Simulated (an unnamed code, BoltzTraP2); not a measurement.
**Carriers in MoS2**

How do electrons and holes move in MoS2? Find the band edges, their curvature and the transport coefficients against doping.

Method: DFT PBEsol, scalar-relativistic, plane waves, PAW, in the unnamed code.

### Step 1. The starting structure

The structure is hexagonal, space group P-6m2 (No. 187). The conventional cell has a = 3.184 Å, b = 3.184 Å, c = 17.335 Å, α = 90.00°, β = 90.00°, γ = 120.00°. Nearest to Mo lie 6 S at 2.41 Å. Nearest to S lie 3 Mo at 2.41 Å. Farther neighbours and most contacts between anions are not listed.

### Step 2. A first look on a coarse mesh

A cheap first run: it tells metal from semiconductor and sets the mesh and the occupations of what follows.

Contents of input.yaml:

```yaml
crystal:
  lattice:
    - [3.184126, 0.0, 0.0]
    - [-1.592063, 2.757534, 0.0]
    - [0.0, 0.0, 17.3346]
  atoms:
    - { symbol: Mo, position: [0.0, 0.0, 0.0] }
    - { symbol: S, position: [0.333333, 0.666667, 0.089493] }
    - { symbol: S, position: [0.333333, 0.666667, 0.910507] }
kpoints:
  mp_grid: { grid: [6, 6, 1] }
hamiltonian:
  xc: pbesol
scf:
  occupations: { method: gaussian, width: 0.1 }
output:
  forces: true
  stress: true
  eigenvalues: true
```

Run with:

```
> dft run input.yaml --threads 2 --pin off --max-ram 5120MiB --backend cpu --events-out ev --progress --plain --runs-dir out
```

Numbers of over 12 decimals in the logs are rounded to 6 here.

What it wrote:

```text
Warning: the atoms were moved onto the symmetric positions of the space group found under crystal.symmetry.tolerance 1.0e-5 (fractional; no operation is sought that the atoms, as they stand in a round, miss by more than twice it, and no atom is moved by as much as it), and the run uses the moved positions. Before a round's move an operation carried an atom to 2.12e-6 Å from where it should land, the largest such dist [...]
Engine: dft, aarch64-unknown-linux-gnu
Pseudopotentials: kind: paw
Pseudopotential: Mo, paw, valence charge 14, recommended cutoff 420 eV (normal), Mo.paw
Pseudopotential: S, paw, valence charge 6, recommended cutoff 420 eV (normal), S.paw
Functional definition: PBEsol
  exchange = pbesol_x
  correlation = pbesol_c
Crystal: 3 atoms, lattice volume = 152.204 Å³
Basis set: ecut = 420 eV, 3021 PW (Γ), exchange–correlation on 48×48×240 points (8 copies of the dense FFT grid, shifted against one another)
Bands: 17, of which v1, the nominal top of the filled ones, is band 13 counted from 1 (12 counted from 0)
Symmetry: 12 space group operations
Space group: P-6m2 (ITA 187), of the structure as read, at distance tolerance 5.3e-5 Å
k-points: 7 of 36 (time reversal used)
Non-local potential: Mo, projectors of the file, l = 0: 3, l = 1: 2, l = 2: 2, l = 3: 1
Non-local potential: S, projectors of the file, l = 0: 2, l = 1: 2, l = 2: 2
PAW form: soft (Blöchl's): semilocal exchange-correlation on the pseudo side does not see the compensation charge
PAW frozen core: Mo, regenerated for the run's functional, and the local potential with it (the file was generated under x = pbe(κ = 0.804, μ = 0.219515), c = pbe(β = 0.066725))
PAW frozen core: S, regenerated for the run's functional, and the local potential with it (the file was generated under x = pbe(κ = 0.804, μ = 0.219515), c = pbe(β = 0.066725))
PAW one-centre angular grid: Mo, 590 points (default); XC on 64 Gauss nodes
PAW one-centre angular grid: S, 110 points (default); XC on 64 Gauss nodes
Initial density: superposition of atomic densities (neutral atoms: chi_scale 0, normalization atom), corrected by the library's trained network
Initial wavefunctions: pseudopotential atomic-orbital guess
Functional: x = pbesol(κ = 0.804, μ = 0.123457), c = pbesol(β = 0.046)
SCF iter   1: F=—  HF=-6670.118233 eV  |F-HF|=—  |Δ(HF+E_count)|=         —  Δρ=4.25e-3  dr2=3.27e-2  ethr=1.77e-3  ⟨swp⟩=9.1  Hψ=845  notcnv=0
preconditioner: auto → none  [insulator: Δε(μ)=1.546 eV  Ē_g=8.043 eV  σ=0.100 eV  W_gap=1.00  n_scr=10 (ndim 8)  ℏωp=12.8 eV  f_vac=0.618  D(μ)=0.00/eV (n_scr^D=0)  ε∞_Penn≈3.5]
SCF iter   2: F=—  HF=-6670.136717 eV  |F-HF|=—  |Δ(HF+E_count)|=   1.85e-2  Δρ=5.26e-3  dr2=1.23e-1  ethr=1.26e-4  ⟨swp⟩=2.4  Hψ=278  notcnv=0
SCF iter   3: F=—  HF=-6670.121158 eV  |F-HF|=—  |Δ(HF+E_count)|=   1.56e-2  Δρ=1.77e-3  dr2=6.46e-3  ethr=1.26e-4  ⟨swp⟩=2.0  Hψ=194  notcnv=0
SCF iter   4: F=—  HF=-6670.122004 eV  |F-HF|=—  |Δ(HF+E_count)|=   8.46e-4  Δρ=4.90e-4  dr2=1.38e-4  ethr=2.49e-5  ⟨swp⟩=2.1  Hψ=171  notcnv=0
SCF iter   5: F=—  HF=-6670.122167 eV  |F-HF|=—  |Δ(HF+E_count)|=   1.64e-4  Δρ=7.27e-5  dr2=9.72e-6  ethr=5.29e-7  ⟨swp⟩=2.4  Hψ=204  notcnv=0
SCF iter   6: F=—  HF=-6670.122107 eV  |F-HF|=—  |Δ(HF+E_count)|=   6.06e-5  Δρ=1.31e-5  dr2=1.34e-7  ethr=3.74e-8  ⟨swp⟩=2.3  Hψ=187  notcnv=0
SCF iter   7: F=-6670.122107 eV  HF=-6670.122107 eV  |F-HF|=2.82e-8  |Δ(HF+E_count)|=   1.23e-7  Δρ=3.20e-6  dr2=5.27e-9  ethr=3.85e-10  ⟨swp⟩=7.9  Hψ=646  notcnv=0
SCF 1 converged in 7 iterations: F = -6670.122107 eV  dr2 = 5.27e-9
  greatest PAW one-centre occupation: 0.999 electrons in one spin orbital (limit 2), on the Mo atom at site 0 (counted from 0), in its partial waves of l = 0
SCF converged after 7 iterations
Free energy (F): -6670.122107 eV
Harris-Foulkes:  -6670.122107 eV  (|F-HF|=2.82e-8)
Internal energy: -6670.122107 eV  (E = F + TS)
E sigma→0 (E₀):  -6670.122107 eV
Fermi energy:    0.525250 eV
--- Per-component energies (eV) ---
  E_band       = -429.212951
  E_kinetic    = 654.694675
  E_local      = -13068.277662  (includes V_loc(G=0)·N_el)
  E_nonlocal   = 201.278107
  E_hartree    = 6170.605844
  E_xc         = -374.915924
  E_vxc        = -403.530060  (∫ρ·V_xc dr)
  E_paw        = -4311.800413  (= ΣΔE_a)
  E_vpaw       = -154.592074  (= ΣTr[D̂ρ^β])
  E_aug_tail   = 0.000036  (compensation charges beyond the density's cutoff)
  E_ewald      = 4057.960032
  E_core_change = 0.333198  (= ΣΔE_core)
  E_smearing   = -0.000000  (= −TS)
  E_closure    = -0.000000  (closes the sum)
  Σ components = -6670.122107   (vs F -6670.122107, Δ=0.00e0)
--- Forces (eV/Å), atoms counted from 1 ---
  atom   1  Mo    -0.00000000    -0.00000000    -0.00000000
  atom   2  S     -0.00000000    -0.00000000    -0.14334745
  atom   3  S     -0.00000000    -0.00000000     0.14334745
  max |Σ_I F_I| component: 1.62e-16 eV/Å
--- Stress (GPa, compression-positive) ---
       -1.488432      -0.000000      -0.000000
       -0.000000      -1.488432       0.000000
       -0.000000       0.000000      -0.468121
  P = ⅓ Tr σ = -1.1483 GPa (-11.483 kbar)
--- Band table (eV; the first three rows and the last of 7) ---
  k-point 0: bands = [... 9 lower, -2.0319, -1.8501, -1.8501, -0.2641, 2.4625, 2.4625, 2.7560, 2.7560]
  k-point 1: bands = [... 9 lower, -2.5673, -2.3994, -1.3505, -0.5679, 2.0385, 2.2645, 2.3581, 3.0686]
  k-point 2: bands = [... 9 lower, -3.1953, -1.8777, -1.7077, -1.2840, 1.9186, 2.0602, 3.0901, 3.8297]
  k-point 6: bands = [... 9 lower, -3.8625, -3.1772, -2.4036, -0.3380, 1.3189, 2.7841, 3.2765, 4.5866]
```

Run time: 1.3 s. Hardware: 2 threads of Arm Neoverse V2, shared host; peak memory 0.33 GiB; 2 s of CPU time.

A gap read on the k-mesh alone can miss the band edges.

This step gave:

| Item | Value |
| --- | --- |
| free energy | -6670.1221 eV |
| pressure | -1.148 GPa |
| energy per atom | -2223.3740 eV |
| volume per atom | 50.73 Å³ |
| VBM k | 0, 0, 0 |
| CBM k | 0.3333, 0.3333, 0 |
| gap on the ground-state mesh | 1.583 eV |
| direct gap on the ground-state mesh | 1.657 eV |

Force by atom:

```
atom  x (eV/Å)  y (eV/Å)  z (eV/Å)   size
 Mo1     0.000     0.000     0.000  0.000
  S2     0.000     0.000    -0.143  0.143
  S3     0.000     0.000     0.143  0.143
```

The cell starts stretched (-1.1 GPa), and the mesh shows a gap of 1.58 eV.

### Step 3. Relaxation

Gaps and masses hang on the geometry, which is therefore relaxed at this level first.

input.yaml, the sections that differ from step 2:

```yaml
kpoints:
  mp_grid: { grid: [12, 12, 2] }
scf:
  occupations: { method: gaussian, width: 0.02 }
relax:
  adjacent_minimum: "off"
  f_tol: 0.005
  max_steps: 80
  cell: { stress_tol: 0.05 }
# crystal, hamiltonian, output: as in step 2
```

What it wrote:

```text
[...]
Crystal: 3 atoms, lattice volume = 152.204 Å³
Basis set: ecut = 420 eV, 3021 PW (Γ), exchange–correlation on 48×48×240 points (8 copies of the dense FFT grid, shifted against one another)
Bands: 17, of which v1, the nominal top of the filled ones, is band 13 counted from 1 (12 counted from 0)
Symmetry: 12 space group operations
[...]
k-points: 38 of 288 (time reversal used)
[...]
SCF iter   1: F=—  HF=-6670.120813 eV  |F-HF|=—  |Δ(HF+E_count)|=         —  Δρ=4.26e-3  dr2=3.34e-2  ethr=1.77e-3  ⟨swp⟩=10.0  Hψ=4666  notcnv=0
[...]
SCF iter   7: F=-6670.123580 eV  HF=-6670.123580 eV  |F-HF|=1.48e-8  |Δ(HF+E_count)|=   1.07e-7  Δρ=2.10e-6  dr2=3.88e-9  ethr=3.85e-10  ⟨swp⟩=7.6  Hψ=3370  notcnv=0
SCF 1 converged in 7 iterations: F = -6670.123580 eV  dr2 = 3.88e-9
[...]
relax step   1: F+E_penalty+E_count = -6670.12358035 eV  Δ(F+E_penalty+E_count) = +0.000e0 eV  max|allowed force component| = 1.482e-1 eV/Å  Δτ_max = 0.0000 Å  P = -1.153 GPa  Ω = 152.204 Å³  (7 SCF iters, dr2 threshold 1.00e-7 eV, accepted)
Crystal: 3 atoms, lattice volume = 145.623 Å³
Basis set: ecut = 420 eV, 2829 PW (Γ), exchange–correlation on 48×48×240 points (8 copies of the dense FFT grid, shifted against one another)
[...]
iter 1 solved again at ethr=4.56e-5 eV; its pass at ethr=3.10e-3 eV (dr2=1.19e-2 eV) is discarded
[...]
SCF iter   6: F=-6670.134062 eV  HF=-6670.134062 eV  |F-HF|=3.36e-8  |Δ(HF+E_count)|=   3.56e-7  Δρ=2.11e-5  dr2=2.65e-7  ethr=1.15e-9  ⟨swp⟩=6.3  Hψ=3856  notcnv=0
SCF 2 converged in 6 iterations: F = -6670.134062 eV  dr2 = 2.65e-7
relax step   2: F+E_penalty+E_count = -6670.13406170 eV  Δ(F+E_penalty+E_count) = -1.048e-2 eV  max|allowed force component| = 1.770e-1 eV/Å  Δτ_max = 0.0251 Å  P = +0.234 GPa  Ω = 145.623 Å³  energy of the carried Pulay correction = +1.828e-4 eV  (6 SCF iters, dr2 threshold 3.00e-7 eV, accepted)
Crystal: 3 atoms, lattice volume = 148.179 Å³
Basis set: ecut = 420 eV, 2865 PW (Γ), exchange–correlation on 48×48×240 points (8 copies of the dense FFT grid, shifted against one another)
[...]
SCF iter   6: F=-6670.142277 eV  HF=-6670.142277 eV  |F-HF|=3.30e-8  |Δ(HF+E_count)|=   3.99e-7  Δρ=9.65e-6  dr2=6.35e-8  ethr=1.15e-9  ⟨swp⟩=7.9  Hψ=3546  notcnv=0
SCF 3 converged in 6 iterations: F = -6670.142277 eV  dr2 = 6.35e-8
relax step   3: F+E_penalty+E_count = -6670.14227693 eV  Δ(F+E_penalty+E_count) = -8.215e-3 eV  max|allowed force component| = 8.491e-4 eV/Å  Δτ_max = 0.0185 Å  P = -0.023 GPa  Ω = 148.179 Å³  energy of the carried Pulay correction = +1.109e-4 eV  (6 SCF iters, dr2 threshold 3.00e-7 eV, accepted)
[...]
SCF iter   6: F=-6670.142165 eV  HF=-6670.142165 eV  |F-HF|=2.73e-12  |Δ(HF+E_count)|=  1.08e-10  Δρ=5.23e-8  dr2=1.85e-12  ethr=1.00e-12  ⟨swp⟩=8.7  Hψ=3914  notcnv=0
SCF 4 converged in 6 iterations: F = -6670.142165 eV  dr2 = 1.85e-12
relax step   4: F+E_penalty+E_count = -6670.14216546 eV  Δ(F+E_penalty+E_count) = +1.115e-4 eV  max|allowed force component| = 8.502e-4 eV/Å  Δτ_max = 0.0000 Å  P = -0.023 GPa  Ω = 148.179 Å³  stress off target by 3.25e-2 GPa  SCF on the basis re-selected at this cell (its energy is not comparable with the rows above)  (6 SCF iters)
basis re-selected at this cell: Δ(F+E_penalty+E_count) = +1.115e-4 eV, ΔP = +0.000 GPa vs the last step (what re-selecting the basis moved, of the pressure what is left beyond the Pulay correction that the steps carried, after the strain that the cell walked since its last selection, with what the two solves' SCF thresholds leave and, on support functions, any second-order correction that the steps lacked; it is no m [...]
SCF converged after 6 iterations
Free energy (F): -6670.142165 eV
[...]
Internal energy: -6670.142165 eV  (E = F + TS)
E sigma→0 (E₀):  -6670.142165 eV
Fermi energy:    0.750974 eV
[...]
--- Forces (eV/Å), atoms counted from 1 ---
  atom   1  Mo     0.00000000     0.00000000     0.00000000
  atom   2  S     -0.00000000     0.00000000    -0.00085022
  atom   3  S     -0.00000000     0.00000000     0.00085022
  max |Σ_I F_I| component: 6.01e-17 eV/Å
--- Stress (GPa, compression-positive) ---
       -0.032527      -0.000000      -0.000000
       -0.000000      -0.032527       0.000000
       -0.000000       0.000000      -0.002803
  P = ⅓ Tr σ = -0.0226 GPa (-0.226 kbar)
--- Band table (eV; the first three rows and the last of 38) ---
  k-point 0: bands = [... 9 lower, -1.9937, -1.6105, -1.6105, -0.2182, 2.7446, 2.7446, 3.0220, 3.0220]
  k-point 1: bands = [... 9 lower, -1.9938, -1.6105, -1.6105, -0.2182, 2.7446, 2.7446, 3.0220, 3.0220]
  k-point 2: bands = [... 9 lower, -2.4724, -1.7832, -1.2965, -0.2615, 2.5974, 2.7107, 2.8966, 2.9342]
  k-point 37: bands = [... 9 lower, -3.7120, -3.0931, -2.3228, -0.1504, 1.6523, 2.9079, 3.5631, 4.9750]
--- Relaxed structure (3 steps of the walk, 3 accepted, 1 SCFs on fresh bases) ---
  F+E_penalty+E_count = -6670.14216546 eV   max|allowed force component| = 8.502e-4 eV/Å   (the final SCF, on the basis selected at the relaxed cell)
  cell:  # Å, volume = 148.1789 Å³
    - [3.141500, -2.366199660578884e-18, 7.795384079360881e-19]
    - [-1.570750, 2.720619, -3.8976920396804336e-19]
    - [4.2438604810530905e-18, 0, 17.337305]
  atoms:
    - { symbol: Mo, position: [3.700745180069162e-17, 3.289547741868642e-17, 0] }
    - { symbol: S, position: [0.333333, 0.666667, 0.089869] }
    - { symbol: S, position: [0.333333, 0.666667, 0.910131] }
```

The job ended after 15 s (2 threads; peak memory 0.42 GiB).

Relaxation path:

```
step  energy less that of the first step (eV)  largest force component (eV/Å)  pressure (GPa)  volume (Å³)
   1                                   0.0000                          0.1482           -1.15       152.20
   2                                  -0.0105                          0.1770            0.23       145.62
   3                                  -0.0187                          0.0008           -0.02       148.18
  4*                                  -0.0186                          0.0008           -0.02       148.18
```

Relaxation steps marked * repeat the geometry before them on a plane-wave basis chosen anew for their cell, so energy and pressure can jump there.

The run keeps the 12 symmetry operations that it works with, so distortions that break them were not tested.

```
conventional cell, symmetrised  before  after  change
                         a (Å)   3.184  3.142  -1.3 %
                         b (Å)   3.184  3.142  -1.3 %
```

The relaxed structure:

```xyz
3
Lattice="3.1415 0.0000 0.0000 -1.5708 2.7206 0.0000 0.0000 0.0000 17.3373" Properties=species:S:1:pos:R:3
Mo    0.0000    0.0000    0.0000
S     0.0000    1.8137    1.5581
S     0.0000    1.8137   15.7792
```

This step gave:

* free energy: -6670.1422 eV
* pressure: -0.02262 GPa
* energy per atom: -2223.3807 eV
* volume per atom: 49.39 Å³
* VBM k: 0.3333, 0.3333, 0
* gap on the ground-state mesh: 1.803 eV
* direct gap on the ground-state mesh: 1.803 eV

The relaxation ends with a largest force component of 8.5e-4 eV/Å.

### Step 4. Tight relaxation

The runs that follow take small differences, which need a base closer to rest than an ordinary relaxation gives.

input.yaml, the sections that differ from step 3:

```yaml
crystal:
  lattice:
    - [3.1415003336, 0.0, 0.0]
    - [-1.5707501668, 2.7206190949, 0.0]
    - [0.0, 0.0, 17.3373052504]
  atoms:
    - { symbol: Mo, position: [0.0, 0.0, 0.0] }
    - { symbol: S, position: [0.3333333333, 0.6666666667, 0.0898690494] }
    - { symbol: S, position: [0.3333333333, 0.6666666667, 0.9101309506] }
scf:
  occupations: { method: fixed }
relax:
  adjacent_minimum: "off"
  f_tol: 0.001
  max_steps: 60
  cell: { stress_tol: 0.01 }
# kpoints, hamiltonian, output: as in step 3
```

What it wrote:

```text
[...]
Crystal: 3 atoms, lattice volume = 148.179 Å³
Basis set: ecut = 420 eV, 2865 PW (Γ), exchange–correlation on 48×48×240 points (8 copies of the dense FFT grid, shifted against one another)
Bands: 17, of which v1, the nominal top of the filled ones, is band 13 counted from 1 (12 counted from 0)
Symmetry: 12 space group operations
[...]
--- Relaxed structure (3 steps of the walk, 3 accepted, 1 SCFs on fresh bases) ---
[...]
cell:  # Å, volume = 148.0868 Å³
    - [3.140516, 0, 0]
    - [-1.570258, 2.719766, 0]
    - [0, 0, 17.337393]
  atoms:
    - { symbol: Mo, position: [0, -2.878355989888599e-17, 0] }
    - { symbol: S, position: [0.333333, 0.666667, 0.089886] }
    - { symbol: S, position: [0.333333, 0.666667, 0.910114] }
[key lines of the parts left out:]
SCF converged after 6 iterations
Free energy (F): -6670.142175 eV
Fermi energy:    -0.145705 eV
P = ⅓ Tr σ = -0.0001 GPa (-0.001 kbar)
```

The job ended after 14 s (2 threads; peak memory 0.41 GiB).

Little changed from the start: no atom moved by 0.005 Å and no cell edge by 0.1 %.

Numbers from this step:

```yaml
pressure: -8.66e-5 GPa
volume_per_atom: 49.36 Å³
gap_on_the_ground_state_mesh: 1.806 eV
direct_gap_on_the_ground_state_mesh: 1.806 eV
```

### Step 5. Bands over the whole zone

A mesh of 24×24×4 points at fixed density shows where the extrema lie and feeds the interpolation.

Contents of input.yaml:

```yaml
crystal:
  lattice:
    - [3.140515711, 0.0, 0.0]
    - [-1.5702578555, 2.7197663867, 0.0]
    - [0.0, 0.0, 17.3373931943]
  atoms:
    - { symbol: Mo, position: [0.0, 0.0, 0.0] }
    - { symbol: S, position: [0.3333333333, 0.6666666667, 0.0898858964] }
    - { symbol: S, position: [0.3333333333, 0.6666666667, 0.9101141036] }
kpoints:
  mp_grid: { grid: [12, 12, 2] }
  band_path:
    path:
      - [[0.0, 0.0, 0.0], [0.5, 0.0, 0.0], [0.33333333, 0.33333333, 0.0], [0.0, 0.0, 0.0], [0.0, 0.0, 0.5], [0.5, 0.0, 0.5], [0.33333333, 0.33333333, 0.5], [0.0, 0.0, 0.5]]
      - [[0.5, 0.0, 0.5], [0.5, 0.0, 0.0]]
      - [[0.33333333, 0.33333333, 0.5], [0.33333333, 0.33333333, 0.0]]
    npoints: 8
hamiltonian:
  xc: pbesol
scf:
  occupations: { method: gaussian, width: 0.01 }
  n_extra_bands: 9
output:
  eigenvalues: true
  boltztrap: { nscf_kmesh: [24, 24, 4] }
checkpoint:
  read: start.run
  write: ck
  compress: false
  write_wavefunctions: false
  write_every: 100000
```

What it wrote:

```text
Warning: checkpoint.read: basis.xc_grid differs: saved 2, current 1 (points along each axis for each point of the dense box; where the key is left out runs that use forces, runs that use the stress, dielectric runs by a finite field, finite-displacement phonons, runs of phonons.displacement_patterns under a GGA or a meta-GGA, phonons by method: dfpt, dielectric runs by the response, runs on support functions, runs on [...]
[...]
Crystal: 3 atoms, lattice volume = 148.087 Å³
Basis set: ecut = 420 eV, 2865 PW (Γ)
Bands: 22, of which v1, the nominal top of the filled ones, is band 13 counted from 1 (12 counted from 0)
Symmetry: 12 space group operations
[...]
k-points: 38 of 288 (time reversal used)
[...]
SCF iter   2: F=-6670.142175 eV  HF=-6670.142175 eV  |F-HF|=4.22e-10  |Δ(HF+E_count)|=   9.34e-8  Δρ=6.21e-7  dr2=7.47e-10  ethr=2.20e-12  ⟨swp⟩=8.3  Hψ=3866  notcnv=0
SCF 1 converged in 2 iterations: F = -6670.142175 eV  dr2 = 7.47e-10
[...]
NSCF: frozen V_eff on 75 k-points
[...]
SCF converged after 2 iterations
Free energy (F): -6670.142175 eV
[...]
Internal energy: -6670.142175 eV  (E = F + TS)
E sigma→0 (E₀):  -6670.142175 eV
Fermi energy:    0.757514 eV
[...]
--- Band table (eV; the first three rows and the last of 38) ---
  k-point 0: bands = [... 9 lower, -1.9931, -1.6040, -1.6040, -0.2176, 2.7514, 2.7514, 3.0280, 3.0280, ... 5 higher]
  k-point 1: bands = [... 9 lower, -1.9931, -1.6040, -1.6040, -0.2176, 2.7514, 2.7514, 3.0280, 3.0280, ... 5 higher]
  k-point 2: bands = [... 9 lower, -2.4699, -1.7769, -1.2921, -0.2605, 2.6040, 2.7160, 2.9025, 2.9411, ... 5 higher]
  k-point 37: bands = [... 9 lower, -3.7080, -3.0911, -2.3210, -0.1457, 1.6607, 2.9102, 3.5694, 4.9837, ... 5 higher]
```

Elapsed: 26 s, on 2 threads; peak memory 0.55 GiB.

Electronic bands along the path, in eV, zero at the Fermi level of the run; v1 is the highest filled band, c1 the lowest empty one:

```
    point     v4     v3     v2     v1    c1    c2    c3    c4
        Γ  -2.75  -2.36  -2.36  -0.97  1.99  1.99  2.27  2.27
  halfway  -3.39  -2.64  -2.23  -1.67  1.30  1.57  2.11  3.05
        M  -4.10  -2.81  -1.78  -1.55  1.50  2.01  3.04  3.58
  halfway  -4.10  -3.27  -2.81  -1.21  1.38  2.31  2.65  3.65
        K  -4.46  -3.85  -3.08  -0.90  0.90  2.15  2.81  4.23
  halfway  -4.16  -2.86  -1.91  -1.71  1.06  1.69  1.86  3.45
        Γ  -2.75  -2.36  -2.36  -0.97  1.99  1.99  2.27  2.27
  halfway  -2.75  -2.36  -2.36  -0.97  1.99  1.99  2.27  2.27
        A  -2.75  -2.36  -2.36  -0.97  1.99  1.99  2.27  2.27
  halfway  -3.39  -2.64  -2.23  -1.67  1.30  1.57  2.11  3.05
        L  -4.10  -2.81  -1.78  -1.55  1.50  2.01  3.04  3.58
  halfway  -4.10  -3.27  -2.81  -1.21  1.38  2.31  2.65  3.65
        H  -4.46  -3.85  -3.08  -0.90  0.90  2.15  2.81  4.23
  halfway  -4.16  -2.86  -1.91  -1.71  1.06  1.69  1.86  3.45
        A  -2.75  -2.36  -2.36  -0.97  1.99  1.99  2.27  2.27
jump to L  -4.10  -2.81  -1.78  -1.55  1.50  2.01  3.04  3.58
  halfway  -4.10  -2.81  -1.78  -1.55  1.50  2.01  3.04  3.58
        M  -4.10  -2.81  -1.78  -1.55  1.50  2.01  3.04  3.58
jump to H  -4.46  -3.85  -3.08  -0.90  0.90  2.15  2.81  4.23
  halfway  -4.46  -3.85  -3.08  -0.90  0.90  2.15  2.81  4.23
        K  -4.46  -3.85  -3.08  -0.90  0.90  2.15  2.81  4.23
```

The path shows a direct gap of 1.81 eV (valence top at K, conduction bottom at K).

(Part 1 of 4 ends here.)

[Launcher and loader lines and one remark on files are left out of these logs.]

[Logs are printed without paths, hosts, clocks, repeated set-up lines and the standing remarks that a program may print on its own settings, such as how far it seeks lower states.]

[Hosts, paths, dates, database ids (printed as entryN), source tags and the programs' standing remarks are cut or masked in the printed files.]
